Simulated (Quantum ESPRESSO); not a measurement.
# Monolayer T-SnS2, strain -2 %: surface electronic structure, part 2 of 4

Wanted: the bands by layer, the work function or ionisation potential, and valence spectra of monolayer T-SnS2, strain -2 %. Spin–orbit coupling is left out of the bands unless a step names it.

Quantum ESPRESSO 7.5; DFT, PBEsol, plane waves, ultrasoft GBRV pseudopotentials, scalar-relativistic.

So far, gap on the k-mesh (eV): step 2 (relaxation) 1.48.

### 3. Self-consistent run

The self-consistent run comes first.

scf.in reads:

```
&control
  calculation = 'scf'
  prefix = 'pes'
  outdir = './tmp'
  pseudo_dir = './pp'
  tprnfor = .true.
/
&system
  ibrav = 0
  nat = 3
  ntyp = 2
  ecutwfc = 40.0
  ecutrho = 200.0
  occupations = 'smearing'
  nbnd = 21
  smearing = 'fd'
  degauss = 0.00147
/
&electrons
  conv_thr = 1.8e-08
  mixing_beta = 0.3
  electron_maxstep = 120
  mixing_mode = 'local-TF'
/
ATOMIC_SPECIES
S 32.0600 s_pbesol_v1.4.uspp.F.UPF
Sn 118.7100 sn_pbesol_v1.4.uspp.F.UPF
CELL_PARAMETERS angstrom
 3.566219930 0.000000000 0.000000000
 -1.783109960 3.088435610 0.000000000
 0.000000000 0.000000000 17.933999360
ATOMIC_POSITIONS crystal
S 0.333333330 0.666666670 0.583549170
Sn 0.000000000 0.000000000 0.500000000
S 0.666666670 0.333333330 0.416450830
K_POINTS automatic
12 12 1 0 0 0
```

Command:

```
OMP_NUM_THREADS=1 mpirun -n 4 pw.x -nk 4 -in scf.in > scf.out
```

The program printed:

```text
[banner, memory and clock lines left out]
Program PWSCF v.7.5 starts

          URL

     Message from routine setup:
     using ibrav=0 with symmetry is DISCOURAGED, use correct ibrav instead

     G-vector sticks info

     bravais-lattice index     =            0
     lattice parameter (alat)  =       6.7392  a.u.
     unit-cell volume          =    1332.9702 (a.u.)^3
     number of atoms/cell      =            3
     number of atomic types    =            2
     number of electrons       =        26.00
     number of Kohn-Sham states=           21
     kinetic-energy cutoff     =      40.0000  Ry
     charge density cutoff     =     200.0000  Ry
     scf convergence threshold =      1.8E-08
     mixing beta               =       0.3000
     number of iterations used =            8  local-TF  mixing
     Exchange-correlation= SLA  PW   PSX  PSC
                           (   1   4  10   8   0   0   0)

     celldm(1)=   6.739179  celldm(2)=   0.000000  celldm(3)=   0.000000
     celldm(4)=   0.000000  celldm(5)=   0.000000  celldm(6)=   0.000000

     crystal axes: (cart. coord. in units of alat)
               a(1) = (   1.000000   0.000000   0.000000 )
               a(2) = (  -0.500000   0.866025   0.000000 )
               a(3) = (   0.000000   0.000000   5.028854 )

     reciprocal axes: (cart. coord. in units 2 pi/alat)
               b(1) = (  1.000000  0.577351 -0.000000 )
               b(2) = (  0.000000  1.154701  0.000000 )
               b(3) = (  0.000000 -0.000000  0.198852 )

     PseudoPot. # 1 for S  read from file:
     ./pp/s_pbesol_v1.4.uspp.F.UPF
     Pseudo is Ultrasoft + core correction, Zval =  6.0
     Generated by new atomic code, or converted to UPF format
     Using radial grid of  907 points,  6 beta functions with:
                l(1) =   0
                l(2) =   0
                l(3) =   1
                l(4) =   1
                l(5) =   2
                l(6) =   2
     Q(r) pseudized with  8 coefficients,  rinner =    1.300   1.300   1.300
                                                       1.300   1.300

     PseudoPot. # 2 for Sn read from file:
     ./pp/sn_pbesol_v1.4.uspp.F.UPF
     Pseudo is Ultrasoft + core correction, Zval = 14.0
     Generated by new atomic code, or converted to UPF format
     Using radial grid of  891 points,  6 beta functions with:
                l(1) =   0
                l(2) =   0
                l(3) =   1
                l(4) =   1
                l(5) =   2
                l(6) =   2
     Q(r) pseudized with  8 coefficients,  rinner =    1.350   1.350   1.350
                                                       1.350   1.350

     atomic species   valence    mass     pseudopotential
     S                 6.00    32.06000     S ( 1.00)
     Sn               14.00   118.71000     Sn( 1.00)

     12 Sym. Ops., with inversion, found

   Cartesian axes

     site n.     atom                  positions (alat units)
         1        S      tau(   1) = (  -0.0000000   0.5773500   2.9345836  )
         2        Sn     tau(   2) = (   0.0000000   0.0000000   2.5144270  )
         3        S      tau(   3) = (   0.5000000   0.2886750   2.0942704  )

     number of k points=    19  Fermi-Dirac smearing, width (Ry)=  0.0015
                       cart. coord. in units 2pi/alat
        k(    1) = (   0.0000000   0.0000000   0.0000000), wk =   0.0138889
        k(    2) = (   0.0000000   0.0962251   0.0000000), wk =   0.0833333
        k(    3) = (   0.0000000   0.1924502   0.0000000), wk =   0.0833333
        k(    4) = (   0.0000000   0.2886753   0.0000000), wk =   0.0833333
        k(    5) = (   0.0000000   0.3849004   0.0000000), wk =   0.0833333
        k(    6) = (   0.0000000   0.4811254   0.0000000), wk =   0.0833333
        k(    7) = (   0.0000000  -0.5773505   0.0000000), wk =   0.0416667
        k(    8) = (   0.0833333   0.1443376   0.0000000), wk =   0.0833333
        k(    9) = (   0.0833333   0.2405627   0.0000000), wk =   0.1666667
        k(   10) = (   0.0833333   0.3367878   0.0000000), wk =   0.1666667
        k(   11) = (   0.0833333   0.4330129   0.0000000), wk =   0.1666667
        k(   12) = (   0.0833333   0.5292380   0.0000000), wk =   0.1666667
        k(   13) = (   0.1666667   0.2886753   0.0000000), wk =   0.0833333
        k(   14) = (   0.1666667   0.3849004   0.0000000), wk =   0.1666667
        k(   15) = (   0.1666667   0.4811254   0.0000000), wk =   0.1666667
        k(   16) = (   0.1666667   0.5773505   0.0000000), wk =   0.0833333
        k(   17) = (   0.2500000   0.4330129   0.0000000), wk =   0.0833333
        k(   18) = (   0.2500000   0.5292380   0.0000000), wk =   0.1666667
        k(   19) = (   0.3333333   0.5773505   0.0000000), wk =   0.0277778

     Dense  grid:    63645 G-vectors     FFT dimensions: (  32,  32, 160)

     Smooth grid:    45551 G-vectors     FFT dimensions: (  27,  27, 144)

     Initial potential from superposition of free atoms

     starting charge      24.9999, renormalised to      26.0000

     negative rho (up, down):  1.635E-04 0.000E+00
     Starting wfcs are   17 randomized atomic wfcs +    4 random wfcs

     per-process dynamical memory:    53.3 Mb

     Self-consistent Calculation

     iteration #  1     ecut=    40.00 Ry     beta= 0.30
     Davidson diagonalization with overlap
     ethr =  1.00E-02,  avg # of iterations = 10.9

     negative rho (up, down):  1.341E-05 0.000E+00

     total energy              =    -207.14483169 Ry
     estimated scf accuracy    <       0.50312206 Ry

     iteration #  2     ecut=    40.00 Ry     beta= 0.30
     Davidson diagonalization with overlap
     ethr =  1.94E-03,  avg # of iterations =  1.0

     negative rho (up, down):  2.282E-05 0.000E+00

     total energy              =    -206.94391917 Ry
     estimated scf accuracy    <       0.32162472 Ry

     iteration #  3     ecut=    40.00 Ry     beta= 0.30
     Davidson diagonalization with overlap
     ethr =  1.24E-03,  avg # of iterations =  2.4

     negative rho (up, down):  1.492E-05 0.000E+00

     total energy              =    -207.01912395 Ry
     estimated scf accuracy    <       0.00919421 Ry

     iteration #  4     ecut=    40.00 Ry     beta= 0.30
     Davidson diagonalization with overlap
     c_bands:  1 eigenvalues not converged
     ethr =  3.54E-05,  avg # of iterations =  9.7

     negative rho (up, down):  1.164E-03 0.000E+00

     total energy              =    -207.01826338 Ry
     estimated scf accuracy    <       0.00499888 Ry

     iteration #  5     ecut=    40.00 Ry     beta= 0.30
     Davidson diagonalization with overlap
     ethr =  1.92E-05,  avg # of iterations =  2.2

     negative rho (up, down):  1.224E-03 0.000E+00

     total energy              =    -207.01758000 Ry
     estimated scf accuracy    <       0.00307538 Ry

     iteration #  6     ecut=    40.00 Ry     beta= 0.30
     Davidson diagonalization with overlap
     ethr =  1.18E-05,  avg # of iterations =  2.0

     negative rho (up, down):  1.674E-03 0.000E+00

     total energy              =    -207.01838001 Ry
     estimated scf accuracy    <       0.00011860 Ry

     iteration #  7     ecut=    40.00 Ry     beta= 0.30
     Davidson diagonalization with overlap
     ethr =  4.56E-07,  avg # of iterations =  7.4

     negative rho (up, down):  1.794E-03 0.000E+00

     total energy              =    -207.01838808 Ry
     estimated scf accuracy    <       0.00005569 Ry

     iteration #  8     ecut=    40.00 Ry     beta= 0.30
     Davidson diagonalization with overlap
     ethr =  2.14E-07,  avg # of iterations =  2.5

     negative rho (up, down):  1.052E-03 0.000E+00

     total energy              =    -207.01837695 Ry
     estimated scf accuracy    <       0.00001603 Ry

     iteration #  9     ecut=    40.00 Ry     beta= 0.30
     Davidson diagonalization with overlap
     ethr =  6.17E-08,  avg # of iterations =  5.5

     negative rho (up, down):  6.515E-04 0.000E+00

     total energy              =    -207.01837436 Ry
     estimated scf accuracy    <       0.00000356 Ry

     iteration # 10     ecut=    40.00 Ry     beta= 0.30
     Davidson diagonalization with overlap
     ethr =  1.37E-08,  avg # of iterations =  5.7

     negative rho (up, down):  1.546E-04 0.000E+00

     total energy              =    -207.01836975 Ry
     estimated scf accuracy    <       0.00000113 Ry

     iteration # 11     ecut=    40.00 Ry     beta= 0.30
     Davidson diagonalization with overlap
     ethr =  4.36E-09,  avg # of iterations =  7.3

     negative rho (up, down):  1.231E-04 0.000E+00

     total energy              =    -207.01836960 Ry
     estimated scf accuracy    <       0.00000008 Ry

     iteration # 12     ecut=    40.00 Ry     beta= 0.30
     Davidson diagonalization with overlap
     ethr =  3.14E-10,  avg # of iterations =  5.1

     negative rho (up, down):  4.415E-05 0.000E+00

     total energy              =    -207.01836915 Ry
     estimated scf accuracy    <       0.00000004 Ry

     iteration # 13     ecut=    40.00 Ry     beta= 0.30
     Davidson diagonalization with overlap
     ethr =  1.62E-10,  avg # of iterations =  2.3

     negative rho (up, down):  4.417E-05 0.000E+00

     End of self-consistent calculation

          k = 0.0000 0.0000 0.0000 (  5649 PWs)   bands (ev):

   -22.9540 -22.9540 -22.8935 -22.8620 -22.8620 -16.0364 -14.1686  -7.4079
    -3.3528  -2.5675  -2.5675  -2.1622  -2.1622   0.5692   1.8011   3.4349
     3.4349   4.0680   4.2380   5.0850   6.3785

          k = 0.0000 0.0962 0.0000 (  5683 PWs)   bands (ev):

   -22.9588 -22.9482 -22.8895 -22.8664 -22.8622 -15.9520 -14.1013  -7.4056
    -3.3331  -3.1748  -2.8054  -2.5199  -2.1072   0.8779   2.2388   3.2293
     3.6189   4.2523   4.3169   5.2543   6.2768

          k = 0.0000 0.1925 0.0000 (  5678 PWs)   bands (ev):

   -22.9739 -22.9335 -22.8818 -22.8732 -22.8616 -15.7025 -13.9132  -7.4485
    -4.3708  -3.3448  -3.2572  -3.1547  -2.1176   1.0379   2.6309   3.5895
     4.0372   4.4688   4.7157   5.5641   5.8427

          k = 0.0000 0.2887 0.0000 (  5686 PWs)   bands (ev):

   -22.9970 -22.9172 -22.8933 -22.8578 -22.8567 -15.3021 -13.6499  -7.7031
    -5.4320  -4.0814  -3.7243  -3.0206  -2.2131   0.5465   2.8159   3.9667
     4.3910   4.7681   5.2698   5.4342   6.1375

          k = 0.0000 0.3849 0.0000 (  5702 PWs)   bands (ev):

   -23.0219 -22.9078 -22.9053 -22.8449 -22.8400 -14.7877 -13.4002  -8.2803
    -6.1855  -4.4901  -4.1109  -2.8979  -2.3303  -0.0592   2.7512   3.8133
     4.5130   4.7011   5.6037   6.1559   6.6928

          k = 0.0000 0.4811 0.0000 (  5726 PWs)   bands (ev):

   -23.0407 -22.9135 -22.9050 -22.8320 -22.8268 -14.2500 -13.2936  -8.8753
    -6.6978  -4.5378  -4.3619  -2.8620  -2.4190  -0.4881   2.5921   3.6961
     4.2385   4.4990   6.4350   7.0267   7.5538

          k = 0.0000-0.5774 0.0000 (  5710 PWs)   bands (ev):

   -23.0476 -22.9164 -22.9046 -22.8265 -22.8220 -13.9519 -13.3346  -9.1157
    -6.8961  -4.4984  -4.4486  -2.8740  -2.4515  -0.6367   2.5218   3.8150
     3.8806   4.4794   7.3523   7.5506   7.8677

          k = 0.0833 0.1443 0.0000 (  5683 PWs)   bands (ev):

   -22.9674 -22.9397 -22.8816 -22.8738 -22.8618 -15.7849 -13.9734  -7.4244
    -3.8335  -3.6877  -3.2371  -2.5233  -2.3496   1.1200   2.7956   3.1098
     3.9181   4.5180   4.5318   5.5425   5.9321

          k = 0.0833 0.2406 0.0000 (  5693 PWs)   bands (ev):

[...]
4.0333   4.8701   5.0721   5.5142   5.9995

          k = 0.0833 0.3368 0.0000 (  5704 PWs)   bands (ev):

[...]
4.2924   4.9050   5.4592   5.8689   6.4345

          k = 0.0833 0.4330 0.0000 (  5688 PWs)   bands (ev):

[...]
4.3548   4.5872   6.0900   6.6633   7.1589

          k = 0.0833 0.5292 0.0000 (  5706 PWs)   bands (ev):

[...]
4.1437   4.3104   7.0014   7.5687   7.9900

          k = 0.1667 0.2887 0.0000 (  5687 PWs)   bands (ev):

[...]
4.2257   5.1761   5.4268   5.8312   6.1441

          k = 0.1667 0.3849 0.0000 (  5681 PWs)   bands (ev):

[...]
4.6001   5.0833   5.9375   6.4484   6.5716

          k = 0.1667 0.4811 0.0000 (  5702 PWs)   bands (ev):

[...]
4.5606   4.8028   6.7265   7.2836   7.5602

          k = 0.1667 0.5774 0.0000 (  5692 PWs)   bands (ev):

   -23.0236 -22.9275 -22.9020 -22.8408 -22.8244 -13.7675 -13.2763  -9.1623
    -6.6265  -5.4068  -4.7600  -3.0638  -2.8331   0.1724   3.5032   3.8681
     4.4049   4.6798   7.4982   7.6241   7.9678

          k = 0.2500 0.4330 0.0000 (  5673 PWs)   bands (ev):

   -23.0059 -22.9384 -22.8906 -22.8613 -22.8231 -14.0867 -13.1955  -8.8675
    -6.3110  -5.6350  -4.6904  -3.4242  -2.6616   0.5849   3.3437   4.0495
     5.0225   5.9487   6.0005   6.7273   7.1770

          k = 0.2500 0.5292 0.0000 (  5701 PWs)   bands (ev):

   -23.0010 -22.9494 -22.8866 -22.8563 -22.8258 -13.6614 -13.2319  -9.1969
    -6.3248  -5.8401  -5.1662  -3.2300  -2.8266   0.4533   3.5600   3.8686
     5.1821   5.7719   7.0990   7.3633   7.4684

          k = 0.3333 0.5774 0.0000 (  5691 PWs)   bands (ev):

   -22.9759 -22.9759 -22.8697 -22.8697 -22.8282 -13.3688 -13.3688  -9.3046
    -6.0220  -6.0220  -5.6411  -3.0293  -3.0293   0.4631   3.7327   3.7327
     5.5134   6.5860   7.1830   7.1830   7.3428

     the Fermi energy is    -1.6342 ev

!    total energy              =    -207.01836918 Ry
     estimated scf accuracy    <          4.7E-09 Ry
     smearing contrib. (-TS)   =      -0.00000000 Ry
     internal energy E=F+TS    =    -207.01836918 Ry

     The total energy is F=E-TS. E is the sum of the following terms:
     one-electron contribution =    -793.69405436 Ry
     hartree contribution      =     403.67265854 Ry
     xc contribution           =     -59.39244648 Ry
     ewald contribution        =     242.39547312 Ry

     convergence has been achieved in  13 iterations

     negative rho (up, down):  4.417E-05 0.000E+00

     Forces acting on atoms (cartesian axes, Ry/au):

     atom    1 type  1   force =     0.00000000    0.00000000    0.00189092
     atom    2 type  2   force =     0.00000000    0.00000000    0.00000000
     atom    3 type  1   force =     0.00000000   -0.00000000   -0.00189092

     Total force =     0.002674     Total SCF correction =     0.000054

     XML data file, charge density, pseudopotentials, collected wavefunctions

                                        0.00s GPU  (     352 calls)
```

Run time: 20 s. Hardware: 4 MPI ranks of Arm Neoverse V2, shared host; 78 s of CPU time.

Numbers from this step:

| Property | Result |
| --- | --- |
| free energy | -2816.6284 eV |
| Fermi energy | -1.634 eV |
| gap on the k-mesh | 1.471 eV |

### 4. Planar potential and vacuum level

pp.x writes the bare plus Hartree potential and average.x takes its planar mean, whose flat part in the vacuum is the vacuum level.

pp.in reads:

```
&inputpp
  prefix = 'pes'
  outdir = './tmp'
  filplot = 'v.dat'
  plot_num = 11
/
```

average.in reads:

```
1
v.dat
1.0
400
3
3.779
```

Command:

```
OMP_NUM_THREADS=1 pp.x -in pp.in > pp.out
OMP_NUM_THREADS=1 average.x < average.in > average.out
```

The program printed:

```text
[banner, memory and clock lines left out]
Program POST-PROC v.7.5 starts

          URL

     ./tmp/pes.save/

     IMPORTANT: XC functional enforced from input :
     Exchange-correlation= PBESOL
                           (   1   4  10   8   0   0   0)
     Any further DFT definition will be discarded
     Please, verify this is what you really want

     G-vector sticks info

     negative rho (up, down):  4.417E-05 0.000E+00

     Calling punch_plot, plot_num =  11
     Writing data to file  v.dat
     Message from routine chdens:
     namelist plot not found or invalid, exiting
```

Run time: 1.8 s. Hardware: 1 MPI rank.

This step gave:

| Item | Value |
| --- | --- |
| ionisation potential, upper face | 6.571 eV |
| upper vacuum level less the lowest empty level (Kohn–Sham affinity) | 5.101 eV |
| ionisation potential, lower face | 6.571 eV |

From the valence-band maximum. Table of planar mean, electrostatic potential by z:

```tsv
z (Å)	planar mean, electrostatic potential (eV)
0.0	6.57
0.5	6.57
1.0	6.57
1.5	6.57
2.0	6.57
2.5	6.57
3.0	6.57
3.5	6.57
4.0	6.57
4.5	6.57
5.0	6.55
5.5	6.49
6.0	6.17
6.5	4.59
7.0	-2.29
7.5	-9.45
8.0	-5.21
8.5	-8.79
9.0	-13.1
9.5	-7.84
10.0	-5.81
10.5	-9.25
11.0	-0.883
11.5	4.96
12.0	6.24
12.5	6.50
13.0	6.56
13.5	6.57
14.0	6.57
14.5	6.57
15.0	6.57
15.5	6.57
16.0	6.57
16.5	6.57
17.0	6.57
17.5	6.57
```

(Continued in part 3 of 4.)

[Logs are printed without paths, hosts, clocks, repeated set-up lines and the standing remarks that a program may print on its own settings, such as how far it seeks lower states.]

[Hosts, paths, dates, database ids (printed as entryN), source tags and the programs' standing remarks are cut or masked in the printed files.]

[Maps of the electrostatic potential energy from the unnamed code leave out the sawtooth potential of an applied field or a dipole correction, so their vacuum need not be flat; work functions include it.]
